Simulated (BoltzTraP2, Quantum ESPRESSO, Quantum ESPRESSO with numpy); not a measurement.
Records of electronic-structure calculations.

```
Carriers in KF
1.0
     3.08286    0.00000    0.00000
     0.00000    3.08286    0.00000
     0.00000    0.00000    3.08286
K F
1 1
Direct
  0.00000 0.00000 0.00000
  0.50000 0.50000 0.50000
# method: DFT LDA, scalar-relativistic, plane waves, GBRV ultrasoft pseudopotentials
# program: Quantum ESPRESSO 7.5 and Quantum ESPRESSO with numpy post-processing
# settings of one run: cutoff 45 Ry, 6×6×6 k-mesh, fixed occupations, SCF threshold 1.00e-11 Ry
# cost: 6 runs, 39 s in all on 4 MPI ranks of Arm Neoverse V2, shared host (the runs of this entry)
# notes: Semilocal functionals usually give gaps that are too small, and light masses that are too light along with them.
# gap: 7.205 eV, indirect
# valence-band maximum: M
# conduction-band minimum: Γ
# electron masses (mₑ): 0.483, 0.483, 0.483
# hole masses (mₑ): 0.935, 6.71, 6.71
# hole valleys: 3
# Seebeck coefficient at 300 K, n-type 1e19 cm⁻³ (x, y, z): -210, -210, -210 µV/K
# Seebeck coefficient at 300 K, p-type 1e19 cm⁻³ (x, y, z): 649, 649, 649 µV/K
```

[Launcher and loader lines and one remark on files are left out of these logs.]

[Logs are printed without paths, hosts, clocks, repeated set-up lines and the standing remarks that a program may print on its own settings, such as how far it seeks lower states.]

[Hosts, paths, dates, database ids (printed as entryN), source tags and the programs' standing remarks are cut or masked in the printed files.]
